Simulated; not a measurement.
Planning a GW calculation on ZrO2 (P2_1/c).

It takes space group P2_1/c (No. 14, monoclinic). The conventional cell has a = 5.149 Å, b = 5.202 Å, c = 5.323 Å, α = 90.00°, β = 99.16°, γ = 90.00°. Nearest to Zr lie 7 O at 2.05 to 2.27 Å. Nearest to O lie 4 Zr at 2.15 to 2.27 Å. Nearest to O lie 3 Zr at 2.05 to 2.16 Å. Farther neighbours and most contacts between anions are not listed.

```cif
data_structure
_symmetry_space_group_name_H-M 'P 1'
_symmetry_Int_Tables_number 1
_cell_length_a 5.1487
_cell_length_b 5.2023
_cell_length_c 5.3231
_cell_angle_alpha 90.000
_cell_angle_beta 99.164
_cell_angle_gamma 90.000
_cell_volume 140.76
loop_
_atom_site_label
_atom_site_type_symbol
_atom_site_fract_x
_atom_site_fract_y
_atom_site_fract_z
_atom_site_occupancy
Zr1 Zr 0.27620 0.03970 0.20900 1
Zr2 Zr 0.72380 0.53970 0.29100 1
Zr3 Zr 0.72380 0.96030 0.79100 1
Zr4 Zr 0.27620 0.46030 0.70900 1
O5 O 0.44900 0.75590 0.47920 1
O6 O 0.55100 0.25590 0.02080 1
O7 O 0.55100 0.24410 0.52080 1
O8 O 0.44900 0.74410 0.97920 1
O9 O 0.06940 0.33150 0.34630 1
O10 O 0.93060 0.83150 0.15370 1
O11 O 0.93060 0.66850 0.65370 1
O12 O 0.06940 0.16850 0.84630 1
```

The cell and positions come from the Crystallography Open Database and are kept as given unless a step says otherwise.

Runs so far (start LDA, hard PAW files, 4×4×4 mesh). Times are wall times on 1 × NVIDIA GB200 with 32 threads of Arm Neoverse V2, shared host, good to a factor of about two.

| bands summed | cutoff (eV) | gap on the mesh (eV) | time |
| --- | --- | --- | --- |
| 521 | 130 | 5.189 | 38 s |
| 1020 | 210 | 5.285 | 100 s |

What should the next rung give, with 1964 bands and screening to 330 eV, and where is the limit?

The error falls about as one over the bands when the cutoff rises with them. A line through the two highest rungs given predicts 5.333 eV; the run gave 5.363 eV, a miss of 0.030 eV, so the law fails here: the steps don't follow it yet. The two highest rungs put the limit near 5.447 eV, the pair below near 5.385 eV; neither can be trusted until a further rung is run.

Gaps are over the mesh's points; an edge off the mesh would be missed. Limits: not at the basis limit; no spin-orbit coupling.

[Paths, hosts, dates, memory and timing lines, banners, echoed tables and standing remarks are left out of the program output.]

[Logs are printed without paths, hosts, clocks, repeated set-up lines and the standing remarks that a program may print on its own settings, such as how far it seeks lower states.]

[Runs of the session that timed out or met a known fault of the program may be left out.]

[Cells called generated may have been cut or substituted from an entry of the Crystallography Open Database or the Materials Project.]

[Hosts, paths, dates, database ids (printed as entryN), source tags and the programs' standing remarks are cut or masked in the printed files.]
